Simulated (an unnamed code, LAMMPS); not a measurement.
**Structural relaxation of Ga2O3 with crystalline order left by the classical run (115 atoms)**

Aim: bring Ga2O3 with crystalline order left by the classical run (115 atoms) to a nearby minimum of the energy and see what moves.

Main program and level: unnamed code; Kohn-Sham DFT, revPBE, PAW (set soft_2), plane waves.

**What experiment says.** The optical band gap of a magnetron-sputtered, nitrogen-annealed Ga2O3 film, amorphous by X-ray diffraction but with some nanocrystallites and oxygen deficiency, was obtained from its UV-visible transmittance (“Ultra‐High Performance Amorphous Ga2O3 Photodetector Arrays for Solar‐Blind Imaging”, 2021, PMC8529488): optical gap 4.98 eV.

## Step 1: The starting structure

The cell holds 115 atoms: 46 Ga and 69 O. Cell: a = 10.540 Å, b = 10.540 Å, c = 10.540 Å, α = 90.0°, β = 90.0°, γ = 90.0°. 115 atoms (46 Fe, 69 O) placed at random at 4.28 g/cm³, melted at 4500 K for 20 ps at fixed volume with the Morse and Coulomb pair potential with partial charges (Pedone, Malavasi, Menziani, Cormack and Segre, J. Phys. Chem. B 110, 11780 (2006)). Quenched from 4500 K to 300 K at 10 K/ps and fixed volume, held 20 ps at zero pressure. Then Fe was replaced by Ga (the potential has no terms for the new elements, so the cell is a start for a DFT relaxation).

Limits known from the start: The quench rate of 10 K/ps is many orders above laboratory rates, so the cell is likely richer in defects and strain than a real sample. The starting topology of bonds comes from the classical model. The Brillouin zone is sampled at Γ only, in a cell whose shortest periodic width is 11 Å.

## Step 2: Making the structure

A classical potential makes the cell.

This step: classical MD, Morse and Coulomb pair potential with partial charges (Pedone, Malavasi, Menziani, Cormack and Segre, J. Phys. Chem. B 110, 11780 (2006)) (LAMMPS 22 Jul 2025 - Update 4).

in.lmp

```
# melt-quench of Fe46O69
units metal
atom_style charge
boundary p p p
region box block 0 11.2559 0 11.2559 0 11.2559
create_box 2 box
mass 1 55.8450   # Fe
mass 2 15.9990   # O
create_atoms 1 random 46 24547 NULL overlap 1.5 maxtry 2000
create_atoms 2 random 69 24554 NULL overlap 1.5 maxtry 2000
pair_style hybrid/overlay pedone 5.5 coul/long 8.0
pair_coeff * * coul/long
pair_coeff 1 2 pedone 0.418981 1.620376 2.382183 2   # Fe-O
pair_coeff 2 2 pedone 0.042395 1.379316 3.618701 22   # O-O
set type 1 charge 1.8
set type 2 charge -1.2
kspace_style pppm 1.0e-4
neigh_modify delay 0 every 1 check yes
thermo_style custom step time temp pe press density
thermo_modify norm yes
timestep 0.002
thermo 100
min_style cg
minimize 1e-4 1e-4 200 2000
reset_timestep 0
velocity all create 4500 24548 mom yes dist gaussian
fix lim all nve/limit 0.05
fix lan all langevin 4500 4500 0.2 24549 zero yes
thermo 500
run 1000 post no
unfix lim
unfix lan
thermo 1666
fix md all nvt temp 4500 4500 0.2
run 10000 post no
unfix md
thermo 21000
fix md all nvt temp 4500 300 0.2
run 210000 post no
unfix md
thermo 3333
fix md all npt temp 300 300 0.2 iso 0 0 2
run 10000 post no
unfix md
write_dump all custom glass.dump id type xs ys zs modify sort id
```

Launch:

```bash
lmp -in in.lmp -log none -nocite
```

Numbers of over 12 decimals in the logs are rounded to 6 here.

What it wrote:

```text
LAMMPS (22 Jul 2025 - Update 4)
Created orthogonal box = (0 0 0) to (11.2559 11.2559 11.2559)
Created 46 atoms
Created 69 atoms
PPPM initialization ...
  G vector (1/distance) = 0.37947584
  grid = 12 12 12
  estimated relative force accuracy = 6.0983028e-05
   Step          Time           Temp          PotEng         Press         Density
         0   0              0             -1.8220627      715747.69      4.2766704
        69   0.138          0             -13.03982      -118936.88      4.2766704
Minimization stats:
  Stopping criterion = energy tolerance
  Energy initial, next-to-last, final =
     -1.82206269182439  -13.0385681426759  -13.0398204516554
  Force two-norm initial, final = 318.40184 1.9716531
  Iterations, force evaluations = 69 85
   Step          Time           Temp          PotEng         Press         Density
         0   0              4500          -13.03982      -69270.74       4.2766704
       500   1              2707.6374     -12.715528     -80982.232      4.2766704
      1000   2              2223.7264     -12.754296     -114428.28      4.2766704
   Step          Time           Temp          PotEng         Press         Density
      1000   2              2223.7264     -12.754296     -114428.28      4.2766704
      1666   3.332          4216.8172     -12.322726      7356.8283      4.2766704
      3332   6.664          4886.7326     -12.374946     -24526.997      4.2766704
      4998   9.996          4646.0699     -12.454685     -37266.087      4.2766704
      6664   13.328         4074.5973     -12.469442     -36018.283      4.2766704
      8330   16.66          4627.4848     -12.408759      6335.6422      4.2766704
      9996   19.992         4380.7192     -12.495572     -39595.077      4.2766704
[... 1 line left out ...]
   Step          Time           Temp          PotEng         Press         Density
[... 12 lines left out ...]
   Step          Time           Temp          PotEng         Press         Density
[... 1 line left out ...]
    223311   446.622        315.2759      -13.296795      3911.0766      5.2131955
    226644   453.288        295.40019     -13.294587      17.665329      5.1828224
    229977   459.954        259.12315     -13.304464      4247.0826      5.2322255
    231000   462            285.39012     -13.302525      1676.067       5.2087443
```

## Step 3: Single point at the start

A single point comes first, to see the forces before anything moves.

input.yaml

```yaml
crystal:
  lattice:
    - [10.53993, 0.0, 0.0]
    - [0.0, 10.53993, 0.0]
    - [0.0, 0.0, 10.53993]
  atoms:
    - { symbol: Ga, position: [0.60841, 0.10518, 0.10116] }
    - { symbol: Ga, position: [0.32266, 0.52044, 0.97046] }
    - { symbol: Ga, position: [0.0146, 0.04058, 0.51378] }
    - { symbol: Ga, position: [0.73926, 0.06458, 0.55623] }
    - { symbol: Ga, position: [0.0557, 0.70292, 0.81331] }
    - { symbol: Ga, position: [0.43336, 0.78342, 0.99582] }
    - { symbol: Ga, position: [0.11735, 0.42062, 0.83193] }
    - { symbol: Ga, position: [0.95683, 0.56983, 0.32937] }
    - { symbol: Ga, position: [0.87244, 0.5375, 0.01663] }
    - { symbol: Ga, position: [0.13387, 0.43021, 0.5693] }
    - { symbol: Ga, position: [0.58324, 0.49964, 0.92912] }
    - { symbol: Ga, position: [0.20739, 0.44156, 0.27266] }
    - { symbol: Ga, position: [0.31461, 0.70496, 0.27762] }
    - { symbol: Ga, position: [0.70943, 0.74873, 0.911] }
    - { symbol: Ga, position: [0.70683, 0.28059, 0.84968] }
    - { symbol: Ga, position: [0.355, 0.95067, 0.21068] }
    - { symbol: Ga, position: [0.76213, 0.37374, 0.19678] }
    - { symbol: Ga, position: [0.08389, 0.94503, 0.26897] }
    - { symbol: Ga, position: [0.81116, 0.9331, 0.33481] }
    - { symbol: Ga, position: [0.49528, 0.4118, 0.22693] }
    - { symbol: Ga, position: [0.33093, 0.66151, 0.72118] }
    - { symbol: Ga, position: [0.94613, 0.20546, 0.7292] }
    - { symbol: Ga, position: [0.38348, 0.52122, 0.47562] }
    - { symbol: Ga, position: [0.87161, 0.08918, 0.05526] }
    - { symbol: Ga, position: [0.84749, 0.5653, 0.67319] }
    - { symbol: Ga, position: [0.60624, 0.74757, 0.5906] }
    - { symbol: Ga, position: [0.15164, 0.0256, 0.99298] }
    - { symbol: Ga, position: [0.42136, 0.02026, 0.90485] }
    - { symbol: Ga, position: [0.03713, 0.32769, 0.09521] }
    - { symbol: Ga, position: [0.27041, 0.82772, 0.51308] }
    - { symbol: Ga, position: [0.94636, 0.9414, 0.79827] }
    - { symbol: Ga, position: [0.67117, 0.97832, 0.83087] }
    - { symbol: Ga, position: [0.89739, 0.825, 0.09693] }
    - { symbol: Ga, position: [0.23125, 0.91835, 0.75798] }
    - { symbol: Ga, position: [0.40801, 0.38246, 0.74239] }
    - { symbol: Ga, position: [0.6818, 0.38844, 0.55911] }
    - { symbol: Ga, position: [0.98394, 0.78756, 0.53962] }
    - { symbol: Ga, position: [0.32282, 0.27211, 0.04052] }
    - { symbol: Ga, position: [0.21812, 0.14897, 0.66862] }
    - { symbol: Ga, position: [0.59894, 0.22094, 0.38496] }
    - { symbol: Ga, position: [0.94397, 0.25747, 0.36651] }
    - { symbol: Ga, position: [0.14121, 0.6782, 0.09427] }
    - { symbol: Ga, position: [0.46906, 0.09804, 0.59708] }
    - { symbol: Ga, position: [0.26941, 0.19742, 0.37343] }
    - { symbol: Ga, position: [0.54042, 0.93939, 0.38475] }
    - { symbol: Ga, position: [0.62603, 0.69639, 0.19759] }
    - { symbol: O, position: [0.11929, 0.59122, 0.25385] }
    - { symbol: O, position: [0.63689, 0.51891, 0.23439] }
    - { symbol: O, position: [0.0241, 0.5465, 0.70572] }
    - { symbol: O, position: [0.31955, 0.97477, 0.61409] }
    - { symbol: O, position: [0.111, 0.87543, 0.88513] }
    - { symbol: O, position: [0.97134, 0.11554, 0.89832] }
    - { symbol: O, position: [0.32072, 0.95172, 0.0366] }
    - { symbol: O, position: [0.1877, 0.44467, 0.08764] }
    - { symbol: O, position: [0.90188, 0.17561, 0.54584] }
    - { symbol: O, position: [0.90746, 0.64881, 0.47843] }
    - { symbol: O, position: [0.90176, 0.48039, 0.18372] }
    - { symbol: O, position: [0.9399, 0.78201, 0.7128] }
    - { symbol: O, position: [0.82925, 0.88793, 0.92784] }
    - { symbol: O, position: [0.42943, 0.55809, 0.82738] }
    - { symbol: O, position: [0.58608, 0.9458, 0.55364] }
    - { symbol: O, position: [0.88336, 0.24131, 0.15332] }
    - { symbol: O, position: [0.63068, 0.21441, 0.57161] }
    - { symbol: O, position: [0.10569, 0.89242, 0.46226] }
    - { symbol: O, position: [0.85689, 0.92094, 0.51252] }
    - { symbol: O, position: [0.99442, 0.42456, 0.45951] }
    - { symbol: O, position: [0.2856, 0.48961, 0.65178] }
    - { symbol: O, position: [0.01506, 0.96369, 0.09702] }
    - { symbol: O, position: [0.06828, 0.01703, 0.68665] }
    - { symbol: O, position: [0.18681, 0.76049, 0.67066] }
    - { symbol: O, position: [0.3736, 0.81788, 0.82025] }
    - { symbol: O, position: [0.81533, 0.3433, 0.71393] }
    - { symbol: O, position: [0.51234, 0.01967, 0.22055] }
    - { symbol: O, position: [0.61944, 0.26315, 0.2087] }
    - { symbol: O, position: [0.45655, 0.43266, 0.0479] }
    - { symbol: O, position: [0.16348, 0.1941, 0.05358] }
    - { symbol: O, position: [0.3785, 0.54642, 0.28611] }
    - { symbol: O, position: [0.93772, 0.80761, 0.27387] }
    [... 31 atom lines left out ...]
    - { symbol: O, position: [0.43465, 0.12846, 0.43096] }
    - { symbol: O, position: [0.57228, 0.91666, 0.96724] }
    - { symbol: O, position: [0.08348, 0.30738, 0.26632] }
    - { symbol: O, position: [0.37609, 0.23795, 0.65371] }
    - { symbol: O, position: [0.7771, 0.69241, 0.09603] }
    - { symbol: O, position: [0.34986, 0.29526, 0.2341] }
kpoints:
  mp_grid: { grid: [1, 1, 1] }
hamiltonian:
  xc: revpbe
scf:
  occupations: { method: fixed }
output:
  forces: true
  stress: true
  populations: true
  dos:
    method: { smearing: { sigma: 0.1 } }
    de: 0.1
    projected: { site_lists: { Ga: [Ga], O: [O] } }
  eigenvalues: true
```

Launch:

```bash
dft run input.yaml --threads 4 --pin off --max-ram 8192MiB --backend cpu --events-out ev --progress --plain --runs-dir out
```

What it wrote:

```text
Engine: dft, x86_64-unknown-linux-gnu
Pseudopotentials: kind: paw
Pseudopotential: Ga, paw, valence charge 13, recommended cutoff 420 eV (normal), Ga.paw
Pseudopotential: O, paw, valence charge 6, recommended cutoff 420 eV (normal), O.paw
[... 5 lines on functional and potentials left out ...]
Crystal: 115 atoms, lattice volume = 1170.882 Å³
Basis set: ecut = 420 eV, 22983 PW (Γ), exchange–correlation on 144×144×144 points (8 copies of the dense FFT grid, shifted against one another)
Bands: 621, of which v1, the nominal top of the filled ones, is band 506 counted from 1 (505 counted from 0)
Symmetry: 1 space group operations
Space group: P1 (ITA 1), of the structure as read, at distance tolerance 1.1e-4 Å
k-points: 1
[... 7 lines on functional and potentials left out ...]
Initial density: superposition of atomic densities (neutral atoms: chi_scale 0, normalization atom), corrected by the library's trained network
Initial wavefunctions: pseudopotential atomic-orbital guess
Functional: x = revpbe(κ = 1.245, μ = 0.219515), c = pbe(β = 0.066725)
SCF iter   1: F=—  HF=-213449.335122 eV  |F-HF|=—  |Δ(HF+E_count)|=         —  Δρ=5.13e-3  dr2=3.51e-1  ethr=1.77e-3  ⟨swp⟩=5.0  Hψ=1885  notcnv=0  defer=113
preconditioner: auto → Resta (q_TF=auto, 2.663 Å⁻¹)  ε∞=4.8  [insulator: Δε(μ)=1.383 eV  Ē_g=17.722 eV  n_scr=364 (ndim 8)  ℏωp=34.5 eV  f_vac=0.035  ε∞_Penn≈4.8]
SCF iter   2: F=—  HF=-213449.264348 eV  |F-HF|=—  |Δ(HF+E_count)|=   7.08e-2  Δρ=2.27e-3  dr2=6.16e-2  ethr=3.47e-5  ⟨swp⟩=2.0  Hψ=1220  notcnv=0  defer=113
SCF iter   3: F=—  HF=-213449.259781 eV  |F-HF|=—  |Δ(HF+E_count)|=   4.57e-3  Δρ=1.04e-3  dr2=1.59e-2  ethr=6.09e-6  ⟨swp⟩=2.0  Hψ=716  notcnv=0  defer=113
SCF iter   4: F=—  HF=-213449.259088 eV  |F-HF|=—  |Δ(HF+E_count)|=   6.94e-4  Δρ=3.57e-4  dr2=1.46e-3  ethr=1.57e-6  ⟨swp⟩=2.0  Hψ=954  notcnv=0  defer=113
SCF iter   5: F=—  HF=-213449.259241 eV  |F-HF|=—  |Δ(HF+E_count)|=   1.53e-4  Δρ=1.60e-4  dr2=2.90e-4  ethr=1.44e-7  ⟨swp⟩=2.0  Hψ=1016  notcnv=0  defer=113
SCF iter   6: F=—  HF=-213449.259527 eV  |F-HF|=—  |Δ(HF+E_count)|=   2.86e-4  Δρ=8.47e-5  dr2=7.82e-5  ethr=2.86e-8  ⟨swp⟩=2.0  Hψ=1017  notcnv=0  defer=108
SCF iter   7: F=—  HF=-213449.261085 eV  |F-HF|=—  |Δ(HF+E_count)|=   1.56e-3  Δρ=2.55e-5  dr2=9.19e-6  ethr=7.73e-9  ⟨swp⟩=2.0  Hψ=1061  notcnv=0  defer=108
SCF iter   8: F=—  HF=-213449.261098 eV  |F-HF|=—  |Δ(HF+E_count)|=   1.34e-5  Δρ=1.37e-5  dr2=2.29e-6  ethr=9.08e-10  ⟨swp⟩=2.0  Hψ=1003  notcnv=0  defer=108
SCF iter   9: F=—  HF=-213449.261100 eV  |F-HF|=—  |Δ(HF+E_count)|=   1.31e-6  Δρ=5.70e-6  dr2=3.92e-7  ethr=2.27e-10  ⟨swp⟩=2.0  Hψ=1017  notcnv=0  defer=108
SCF iter  10: F=-213449.261100 eV  HF=-213449.261100 eV  |F-HF|=7.15e-8  |Δ(HF+E_count)|=   3.30e-7  Δρ=2.25e-6  dr2=7.46e-8  ethr=9.88e-12  ⟨swp⟩=12.0  Hψ=3574  notcnv=0
SCF 1 converged in 10 iterations: F = -213449.261100 eV  dr2 = 7.46e-8
  greatest PAW one-centre occupation: 0.999 electrons in one spin orbital (limit 2), on the Ga atom at site 33 (counted from 0), in its partial waves of l = 2
SCF converged after 10 iterations
Free energy (F): -213449.261100 eV
Harris-Foulkes:  -213449.261100 eV  (|F-HF|=7.15e-8)
Internal energy: -213449.261100 eV  (E = F + TS)
E sigma→0 (E₀):  -213449.261100 eV
Fermi energy:    9.409881 eV
--- Per-component energies (eV) ---
  E_band       = -597.170137
  E_kinetic    = 17531.668370
  E_local      = -106052.304122  (includes V_loc(G=0)·N_el)
  E_nonlocal   = 23207.940612
  E_hartree    = 47950.911221
  E_xc         = -8223.264217
  E_vxc        = -9106.953172  (∫ρ·V_xc dr)
  E_paw        = -103100.896995  (= ΣΔE_a)
  E_vpaw       = -22079.509406  (= ΣTr[D̂ρ^β])
  E_aug_tail   = 0.163721  (compensation charges beyond the density's cutoff)
  E_ewald      = -84758.301041
  E_core_change = -5.178650  (= ΣΔE_core)
  E_smearing   = -0.000000  (= −TS)
  E_closure    = 0.000000  (closes the sum)
  Σ components = -213449.261100   (vs F -213449.261100, Δ=0.00e0)
--- Forces (eV/Å), atoms counted from 1 ---
  atom   1  Ga    -1.42478028    -0.35666008     0.40056945
  atom   2  Ga    -1.18196937    -0.01578315     0.73282458
  atom   3  Ga     0.49135904     0.90825813    -0.67133190
  atom   4  Ga     1.21079569     0.06119361     0.88431595
  atom   5  Ga     1.34946901    -0.95084638     0.74800273
  atom   6  Ga     0.12845623     0.49407950     0.00217573
  atom   7  Ga    -0.38893421     1.25730084     0.86033944
  atom   8  Ga     0.85530233     0.07249750     1.60619241
  atom   9  Ga    -0.53861770     0.39378142    -2.10107290
  atom  10  Ga    -1.29419256     0.10171276    -1.14054178
  atom  11  Ga     0.14593362    -0.58525604     0.38789702
  atom  12  Ga     0.92493418    -1.15399809    -0.56298617
  atom  13  Ga     0.51038618     0.72047471     1.06812070
  atom  14  Ga     1.66212968    -0.36695673    -0.41680683
[...]
atom 114  O     -0.43578666     0.20040437    -0.13001131
  atom 115  O      0.09504907     0.26180858    -0.53525435
  max |Σ_I F_I| component: 8.72e-5 eV/Å
--- Stress (GPa, compression-positive) ---
       15.211882       0.607596       1.035720
        0.607596      10.056128       0.911540
        1.035720       0.911540      13.577582
  P = ⅓ Tr σ = 12.9485 GPa (129.485 kbar)
--- Band table (eV) ---
  k-point 0: bands = ["-10.7233", "-10.3718", "-10.3190", "-10.1892", [... 605 levels ...], "19.9016", "19.9588", "20.0045", "20.0571", "20.1037", "20.1153", "20.1896", "20.2643", "20.3022", "20.3523", "20.3854", "20.4331"]
--- Löwdin populations: 115 sites ---
  site symbol       q [e]
     0     Ga     11.9384
     1     Ga     11.9843
     2     Ga     11.9969
[...]
114      O      6.6404
  spilling = 0.003215 (of n_electrons = 1012.000000)
```

Wall time 34 s (4 threads of Intel Xeon Platinum 8488C (Sapphire Rapids), shared host); peak memory 2.1 GiB; 2 min of CPU time.

Reading the cycles: dr2 is the Hartree energy of the density residual (eV), the measure of convergence; HF is the Harris–Foulkes estimate of the energy, which meets the free energy F at convergence.

Read from the output:

| Quantity | Value |
| --- | --- |
| free energy | -213449.2611 eV |
| free energy per atom | -1856.0805 eV/atom |
| SCF cycles | 10 |
| pressure | 12.95 GPa |
| r.m.s. force component | 0.7046 eV/Å |
| longest force | 2.852 eV/Å |
| Fermi energy | 9.41 eV |
| gap (highest filled to lowest empty level) | 1.218 eV |
| spilling of the projection | 0.003215 |

The r.m.s. force component of 0.70 eV/Å and the pressure of 13 GPa set the starting point.

Neighbours are counted within 2.50 Å (O-Ga).

Length of the force by element and coordination:

| element | coordination | atoms | mean length of the force (eV/Å) | spread | least | most |
| --- | --- | --- | --- | --- | --- | --- |
| Ga | all | 46 | 1.34 | 0.572 | 0.222 | 2.85 |
| Ga | 4 | 4 | 1.21 | 0.381 | 0.774 | 1.82 |
| Ga | 5 | 11 | 1.28 | 0.473 | 0.558 | 2.24 |
| Ga | 6 | 30 | 1.37 | 0.629 | 0.222 | 2.85 |
| Ga | 7 | 1 | 1.39 | 0 | 1.39 | 1.39 |
| O | all | 69 | 0.942 | 0.433 | 0.215 | 2.05 |
| O | 3 | 21 | 0.841 | 0.337 | 0.268 | 1.39 |
| O | 4 | 45 | 0.985 | 0.476 | 0.215 | 2.05 |
| O | 5 | 3 | 0.992 | 0.135 | 0.812 | 1.14 |

[end of part 1 of 3]

[Logs are printed without paths, hosts, clocks, repeated set-up lines and the standing remarks that a program may print on its own settings, such as how far it seeks lower states.]

[Hosts, paths, dates, database ids (printed as entryN), source tags and the programs' standing remarks are cut or masked in the printed files.]
